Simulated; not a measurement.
# BN (F-43m) under uniaxial strain along [110], part 2 of 2

Aim: how do the optical modes of BN (F-43m) shift and split under this strain?

DFT PBE, scalar-relativistic, plane waves, PAW; PAW set soft_1.

So far, mean static dielectric tensor (ions relaxed, fixed cell): step 4 (zone-centre response at rest) 6.98.

### 5. A member of the series: uniaxial strain of +4 % along [110]

The cell takes a uniaxial strain of +4 % along [110]. The strained length and the angles are held, while the rest of the cell and the atoms relax.

input.yaml reads:

```yaml
crystal:
  lattice:
    - [0.036203051, 1.8483214905, 1.8004857234]
    - [1.8483214905, 0.036203051, 1.8004857234]
    - [1.8845245416, 1.8845245416, 1.0e-10]
  atoms:
    - { symbol: B, position: [5.16197e-05, 5.16197e-05, -5.16197e-05] }
    - { symbol: "N", position: [0.2499483803, 0.2499483803, 0.2500516197] }
  conventional_axes: [[0, 0, 1], [1, -1, 0], [1, 1, -1]]
kpoints:
  mp_grid: { grid: [12, 12, 12] }
hamiltonian:
  xc: pbe
  pseudopotentials: { kind: paw, paw: { folder: soft_1 } }
scf:
  occupations: { method: fixed }
output:
  forces: true
  stress: true
  eigenvalues: true
relax:
  adjacent_minimum: "off"
  f_tol: 0.001
  max_steps: 60
  cell: { stress_tol: 0.01, fix: [a, angles] }
```

On the command line:

```bash
dft run input.yaml --threads 4 --pin off --max-ram 10240MiB --backend cpu --events-out ev --progress --plain --runs-dir out
```

Numbers of over 12 decimals in the logs are rounded to 6 here.

What it wrote:

```text
[...]
Crystal: 2 atoms, lattice volume = 12.297 Å³
Basis set: ecut = 420 eV, 259 PW (Γ), exchange–correlation on 36×36×36 points (8 copies of the dense FFT grid, shifted against one another)
Bands: 8, of which v1, the nominal top of the filled ones, is band 4 counted from 1 (3 counted from 0)
Symmetry: 4 space group operations
[...]
k-points: 280 of 1728 (time reversal used)
[...]
--- Relaxed structure (6 steps of the walk, 6 accepted, 2 SCFs on fresh bases) ---
[...]
cell:  # Å, volume = 12.2712 Å³
    - [0.036227, 1.848297, 1.796726]
    - [1.848297, 0.036227, 1.796726]
    - [1.884525, 1.884525, 1.0233379910130706e-10]
  atoms:
    - { symbol: B, position: [-5.235006830506109e-6, -5.235006830506109e-6, 5.235006830506107e-6] }
    - { symbol: N, position: [0.250005, 0.250005, 0.249995] }
[key lines of the parts left out:]
SCF converged after 4 iterations
Free energy (F): -542.232615 eV
Fermi energy:    10.721506 eV
P = ⅓ Tr σ = -10.2588 GPa (-102.588 kbar)
```

It took 24 s on 4 threads of Intel Xeon at 2.50GHz (Skylake/Cascade Lake), shared host; peak memory 0.36 GiB; 75 s of CPU time.

Step by step:

```csv
step,energy less that of the first step (eV),largest force component (eV/Å),pressure (GPa),volume (Å³)
1,0.0000,0.0132,-10.97,12.30
2,-0.0002,0.0022,-10.49,12.28
3,-0.0002,0.0048,-10.27,12.27
4,-0.0002,0.0011,-10.25,12.27
5,-0.0002,0.0000,-10.26,12.27
6*,-0.0001,0.0000,-10.27,12.27
7,-0.0001,0.0000,-10.26,12.27
8*,-0.0001,0.0000,-10.26,12.27
```

Relaxation steps marked * repeat the geometry before them on a plane-wave basis chosen anew for their cell, so energy and pressure can jump there.

The run keeps the 4 symmetry operations that it works with, so distortions that break them were not tested.

```csv
"conventional cell, symmetrised",before,after,change
a (Å),2.563,2.563,-0.0 %
b (Å),2.665,2.665,+0.0 %
c (Å),3.601,3.593,-0.2 %
volume (Å³/atom),6.15,6.14,-0.2 %
```

Final coordinates:

```
B N
1.0
     0.03623    1.84830    1.79673
     1.84830    0.03623    1.79673
     1.88452    1.88452    0.00000
B N
1 1
Direct
  0.99999 0.99999 0.00001
  0.25001 0.25001 0.24999
```

Numbers from this step:

```
pressure          : -10.26 GPa
gap on the k-mesh : 3.879 eV
volume per atom   : 6.136 Å³
```

The largest force component left is 0.0067 meV/Å.

### 6. Zone-centre modes of the member: uniaxial strain of +4 % along [110]

The zone-centre modes follow for uniaxial strain of +4 % along [110].

input.yaml, the sections that differ from step 5:

```yaml
crystal:
  lattice:
    - [0.0362274555, 1.848297086, 1.7967259814]
    - [1.848297086, 0.0362274555, 1.7967259814]
    - [1.8845245416, 1.8845245416, 1.0e-10]
  atoms:
    - { symbol: B, position: [-5.235e-06, -5.235e-06, 5.235e-06] }
    - { symbol: "N", position: [0.250005235, 0.250005235, 0.249994765] }
output:
  eigenvalues: true
phonons:
  method: dfpt
# kpoints, hamiltonian, scf: as in step 5
# relax: removed
```

What it wrote:

```text
zone centre: on kpoints.mp_grid the ground state, and the responses unless they are solved on pairs of k-points, stand on 476 of the mesh's 1728 k-points, reduced under 2 symmetry operations, with k and −k counted as one. Each operation leaves every solved displacement unchanged or reverses it
[...]
Crystal: 2 atoms, lattice volume = 12.271 Å³
Basis set: ecut = 420 eV, 259 PW (Γ), exchange–correlation on 36×36×36 points (8 copies of the dense FFT grid, shifted against one another)
Bands: 8, of which v1, the nominal top of the filled ones, is band 4 counted from 1 (3 counted from 0)
Symmetry: 4 space group operations
k-points: 476 of 1728 (irreducible under 2 space group operations, time reversal used)
[...]
SCF iter   1: F=—  HF=-542.834878 eV  |F-HF|=—  |Δ(HF+E_count)|=         —  Δρ=1.38e-1  dr2=1.92e0  ethr=3.10e-3  ⟨swp⟩=3.9  Hψ=21453  notcnv=0  defer=875
[...]
SCF iter   8: F=-542.232615 eV  HF=-542.232615 eV  |F-HF|=4.43e-12  |Δ(HF+E_count)|=  1.26e-10  Δρ=3.93e-7  dr2=1.36e-11  ethr=1.25e-12  ⟨swp⟩=6.8  Hψ=19737  notcnv=0
SCF 1 converged in 8 iterations: F = -542.232615 eV  dr2 = 1.36e-11
[...]
SCF converged after 8 iterations
Free energy (F): -542.232615 eV
[...]
Internal energy: -542.232615 eV  (E = F + TS)
E sigma→0 (E₀):  -542.232615 eV
Fermi energy:    10.721502 eV
[...]
--- Band table (eV; the first three rows and the last of 476) ---
[...]
ASR residual: 2.118e-4 → 0.000e0 eV/Å²; symmetrization residual: 6.257e-7 eV/Å²
  ASR residual per site (eV/Å²): 2.82e-5 2.12e-4
  Γ frequencies (cm⁻¹): 0.00 0.00 0.00 916.43 999.48 1038.34
  non-analytic LO–TO correction: not included (Born effective charges unavailable; polar crystals: no LO–TO splitting at Γ)
```

It took 16 s on 4 threads; peak memory 0.44 GiB; 48 s of CPU time.

This step gave:

```yaml
sum_rule_residual_before_enforcement: 2.12e-4 eV/Å²
point_group: mm2
highest_optical_mode_at_the_zone_centre_no_lo_to_term: 1038 cm⁻¹
lowest_optical_zone_centre_mode: 916.4 cm⁻¹
```

Without the LO-TO term. Patterns of degenerate modes are one choice out of their space. The modes at Γ (shares of kinetic energy by element, %):

```csv
mode,frequency (cm⁻¹),symmetry,B %,N %
1,0.0,acoustic,44,56
2,0.0,acoustic,44,56
3,0.0,acoustic,44,56
4,916.4,B2,56,44
5,999.5,A1,56,44
6,1038.3,B1,56,44
```

Displacements in mode 4 (916.4 cm⁻¹), the largest set to 1:
```
B1   1.00  1.00  0.00
N2  -0.77 -0.77  0.00
```

Displacements in mode 6 (1038.3 cm⁻¹), the largest set to 1:
```
B1  -1.00  1.00  0.00
N2   0.77 -0.77  0.00
```

Without the LO-TO term the lowest optical mode is real, 916 cm⁻¹, and the highest lies at 1038.3 cm⁻¹.

### 7. A member of the series: uniaxial strain of -4 % along [110]

The cell takes a uniaxial strain of -4 % along [110]. The strained length and the angles are held, while the rest of the cell and the atoms relax.

input.yaml, the sections that differ from step 6:

```yaml
crystal:
  lattice:
    - [-0.0359930773, 1.7755541925, 1.8239253075]
    - [1.7755541925, -0.0359930773, 1.8239253075]
    - [1.7395611152, 1.7395611152, 0.0]
  atoms:
    - { symbol: B, position: [-0.0003869033, -0.0003869033, 0.0003869033] }
    - { symbol: "N", position: [0.2503869033, 0.2503869033, 0.2496130967] }
  conventional_axes: [[0, 0, 1], [1, -1, 0], [1, 1, -1]]
output:
  forces: true
  stress: true
  eigenvalues: true
relax:
  adjacent_minimum: "off"
  f_tol: 0.001
  max_steps: 60
  cell: { stress_tol: 0.01, fix: [a, angles] }
# kpoints, hamiltonian, scf: as in step 6
# phonons: removed
```

What it wrote:

```text
[...]
Crystal: 2 atoms, lattice volume = 11.495 Å³
Basis set: ecut = 420 eV, 235 PW (Γ), exchange–correlation on 36×36×36 points (8 copies of the dense FFT grid, shifted against one another)
Bands: 8, of which v1, the nominal top of the filled ones, is band 4 counted from 1 (3 counted from 0)
Symmetry: 4 space group operations
[...]
k-points: 280 of 1728 (time reversal used)
[...]
--- Band table (eV; the first three rows and the last of 280) ---
[...]
--- Relaxed structure (5 steps of the walk, 5 accepted, 2 SCFs on fresh bases) ---
[...]
cell:  # Å, volume = 11.5191 Å³
    - [-0.035862, 1.775423, 1.827948]
    - [1.775423, -0.035862, 1.827948]
    - [1.7395611152, 1.7395611152, 2.335157262630366e-19]
  atoms:
    - { symbol: B, position: [-0.00058919, -0.00058919, 0.00058919] }
    - { symbol: N, position: [0.250589, 0.250589, 0.249411] }
[key lines of the parts left out:]
SCF converged after 4 iterations
Free energy (F): -542.223008 eV
Fermi energy:    11.839726 eV
P = ⅓ Tr σ = 13.2937 GPa (132.937 kbar)
```

It took 17 s on 4 threads; peak memory 0.36 GiB; 54 s of CPU time.

The steps of the relaxation:

```csv
step,energy less that of the first step (eV),largest force component (eV/Å),pressure (GPa),volume (Å³)
1,0.0000,0.0421,14.20,11.50
2,-0.0001,0.0316,13.57,11.51
3,-0.0001,0.0106,13.24,11.52
4,-0.0001,0.0001,13.29,11.52
5*,-0.0002,0.0001,13.31,11.52
6,-0.0002,0.0001,13.29,11.52
7*,-0.0002,0.0001,13.29,11.52
```

Relaxation steps marked * repeat the geometry before them on a plane-wave basis chosen anew for their cell, so energy and pressure can jump there.

The run keeps the 4 symmetry operations that it works with, so distortions that break them were not tested.

| conventional cell, symmetrised | before | after | change |
| --- | --- | --- | --- |
| a (Å) | 2.460 | 2.460 | -0.0 % |
| b (Å) | 2.562 | 2.562 | -0.0 % |
| c (Å) | 3.648 | 3.656 | +0.2 % |
| volume (Å³/atom) | 5.75 | 5.76 | +0.2 % |

The relaxed structure:

```xyz
2
Lattice="-0.0359 1.7754 1.8279 1.7754 -0.0359 1.8279 1.7396 1.7396 0.0000" Properties=species:S:1:pos:R:3 pbc="T T T"
B     0.0000    0.0000   -0.0022
N     0.8698    0.8698    0.9161
```

Numbers from this step:

* pressure: 13.29 GPa
* gap on the k-mesh: 4.065 eV
* volume per atom: 5.760 Å³

The largest force component left is 0.069 meV/Å.

### 8. Modes of this member: uniaxial strain of -4 % along [110]

The zone-centre modes follow for uniaxial strain of -4 % along [110].

input.yaml, the sections that differ from step 7:

```yaml
crystal:
  lattice:
    - [-0.0358619983, 1.7754231135, 1.8279476617]
    - [1.7754231135, -0.0358619983, 1.8279476617]
    - [1.7395611152, 1.7395611152, 0.0]
  atoms:
    - { symbol: B, position: [-0.00058919, -0.00058919, 0.00058919] }
    - { symbol: "N", position: [0.25058919, 0.25058919, 0.24941081] }
output:
  eigenvalues: true
phonons:
  method: dfpt
# kpoints, hamiltonian, scf: as in step 7
# relax: removed
```

What it wrote:

```text
[...]
Crystal: 2 atoms, lattice volume = 11.519 Å³
Basis set: ecut = 420 eV, 235 PW (Γ), exchange–correlation on 36×36×36 points (8 copies of the dense FFT grid, shifted against one another)
Bands: 8, of which v1, the nominal top of the filled ones, is band 4 counted from 1 (3 counted from 0)
Symmetry: 4 space group operations
k-points: 476 of 1728 (irreducible under 2 space group operations, time reversal used)
[...]
SCF converged after 8 iterations
Free energy (F): -542.223008 eV
[...]
Internal energy: -542.223008 eV  (E = F + TS)
E sigma→0 (E₀):  -542.223008 eV
Fermi energy:    11.839723 eV
[...]
--- Band table (eV; the first three rows and the last of 476) ---
[...]
ASR residual: 1.359e-4 → 0.000e0 eV/Å²; symmetrization residual: 7.262e-7 eV/Å²
  ASR residual per site (eV/Å²): 2.49e-5 1.36e-4
  Γ frequencies (cm⁻¹): 0.00 0.00 0.00 1018.74 1055.88 1120.56
[...]
```

Run time: 17 s. Hardware: 4 threads; peak memory 0.43 GiB.

This step gave:

```yaml
sum_rule_residual_before_enforcement: 1.36e-4 eV/Å²
highest_optical_mode_at_the_zone_centre_no_lo_to_term: 1121 cm⁻¹
lowest_optical_zone_centre_mode: 1019 cm⁻¹
```

Without the LO-TO term. Patterns of degenerate modes are one choice out of their space. Modes at Γ, with each element's share of the kinetic energy:

| mode | frequency (cm⁻¹) | symmetry | B % | N % |
| --- | --- | --- | --- | --- |
| 1 | 0.0 | acoustic | 44 | 56 |
| 2 | 0.0 | acoustic | 44 | 56 |
| 3 | 0.0 | acoustic | 44 | 56 |
| 4 | 1018.7 | B2 | 56 | 44 |
| 5 | 1055.9 | A1 | 56 | 44 |
| 6 | 1120.6 | B1 | 56 | 44 |

Without the LO-TO term the lowest optical mode is real, 1019 cm⁻¹, and the highest lies at 1120.6 cm⁻¹.

### 9. All members side by side

The members are set side by side, also those not shown above.

Stress is positive in compression; energies are extrapolated to zero smearing, and E0 is that at rest; the edges not held and the atoms are relaxed in each cell. State of the crystal along the series:

```
strain (%)  stress along the axis (GPa)  free strain along [-110] (%)  free strain along [001] (%)  E - E0 (meV/atom)  gap on mesh (eV)
        -4                        39.88                      -0.04182                       0.8777              28.53             4.065
        -3                        28.98                      -0.02735                       0.6558              15.67             4.177
        -2                        18.72                      -0.01604                       0.4353              6.788             4.281
        -1                        9.065                     -0.007104                       0.2163              1.631             4.374
         0                    -0.008915                             0                            0                  0             4.458
         1                       -8.501                       0.00311                      -0.2152              1.559             4.318
         2                       -16.45                      0.005085                      -0.4278              6.177             4.174
         3                       -23.87                      0.004173                      -0.6378              13.65             4.027
         4                       -30.78                      0.001479                      -0.8453              23.73             3.879
```

Without the LO-TO term; optical modes are counted from below at rest and tracked from member to member by their patterns, and modes that stay within 0.3 cm⁻¹ of each other stand once; labels, where given, are those at rest; the edges not held and the atoms are relaxed in each cell. Optical modes along the series:

| strain (%) | optical mode 1 T2, moving along [110] (cm⁻¹) | optical mode 2 T2, moving along [001] (cm⁻¹) | optical mode 3 T2, moving along [-110] (cm⁻¹) |
| --- | --- | --- | --- |
| -4 | 1121 | 1056 | 1019 |
| -3 | 1098 | 1048 | 1020 |
| -2 | 1075 | 1040 | 1021 |
| -1 | 1050 | 1032 | 1023 |
| 0 | 1025 | 1025 | 1025 |
| 1 | 999.3 | 1018 | 1028 |
| 2 | 972.5 | 1012 | 1031 |
| 3 | 944.9 | 1006 | 1035 |
| 4 | 916.4 | 999.5 | 1038 |

Value and slope at zero strain of a cubic (a lower polynomial where under five rows exist) through the rows within 2 % of rest. Slopes at rest:

```csv
mode,frequency (cm⁻¹),shift per percent of strain (cm⁻¹),shift per GPa of compressive stress (cm⁻¹)
"optical mode 1 T2, moving along [110]",1025,-25.6,2.92
"optical mode 2 T2, moving along [001]",1025,-7,0.8
"optical mode 3 T2, moving along [-110]",1025,2.5,-0.29
```

### 10. What came out

* members: 9
* highest optical mode at the zone centre (no LO-TO term), at rest: 1025 cm⁻¹
* Young’s modulus along [110]: 878 GPa
* optical mode 1 T2, moving along [110], shift per percent: -25.60 cm⁻¹
* optical mode 2 T2, moving along [001], shift per percent: -7.00 cm⁻¹
* optical mode 3 T2, moving along [-110], shift per percent: 2.50 cm⁻¹

What this shows: The stress changes by 8.78 GPa for each percent, a Young’s modulus of 878 GPa along [110]. For each percent the free edges respond with 0.01 % along [-110] and -0.22 % along [001]. The strain lowers the symmetry: the level at 1025.3 cm⁻¹ splits, into 1120.6, 1055.9 and 1018.7 cm⁻¹ at -4 %. The fastest shift in the table of slopes is -25.6 cm⁻¹ for each percent (optical mode 1 T2, moving along [110]), or 2.9 cm⁻¹ for each GPa of compressive stress. For small strain, the measured shift of a line that Raman or infrared light can see, divided by its slope, estimates the stress, if the state of stress is of this kind. For infrared-active modes these slopes hold for the transverse lines; longitudinal ones carry the field and shift otherwise. These are harmonic frequencies at zero temperature: anharmonic shifts, linewidths and thermal expansion are left out. Only the zone centre was solved, so an instability at another wavevector cannot show here.

[Logs are printed without paths, hosts, clocks, repeated set-up lines and the standing remarks that a program may print on its own settings, such as how far it seeks lower states.]

[Hosts, paths, dates, database ids (printed as entryN), source tags and the programs' standing remarks are cut or masked in the printed files.]
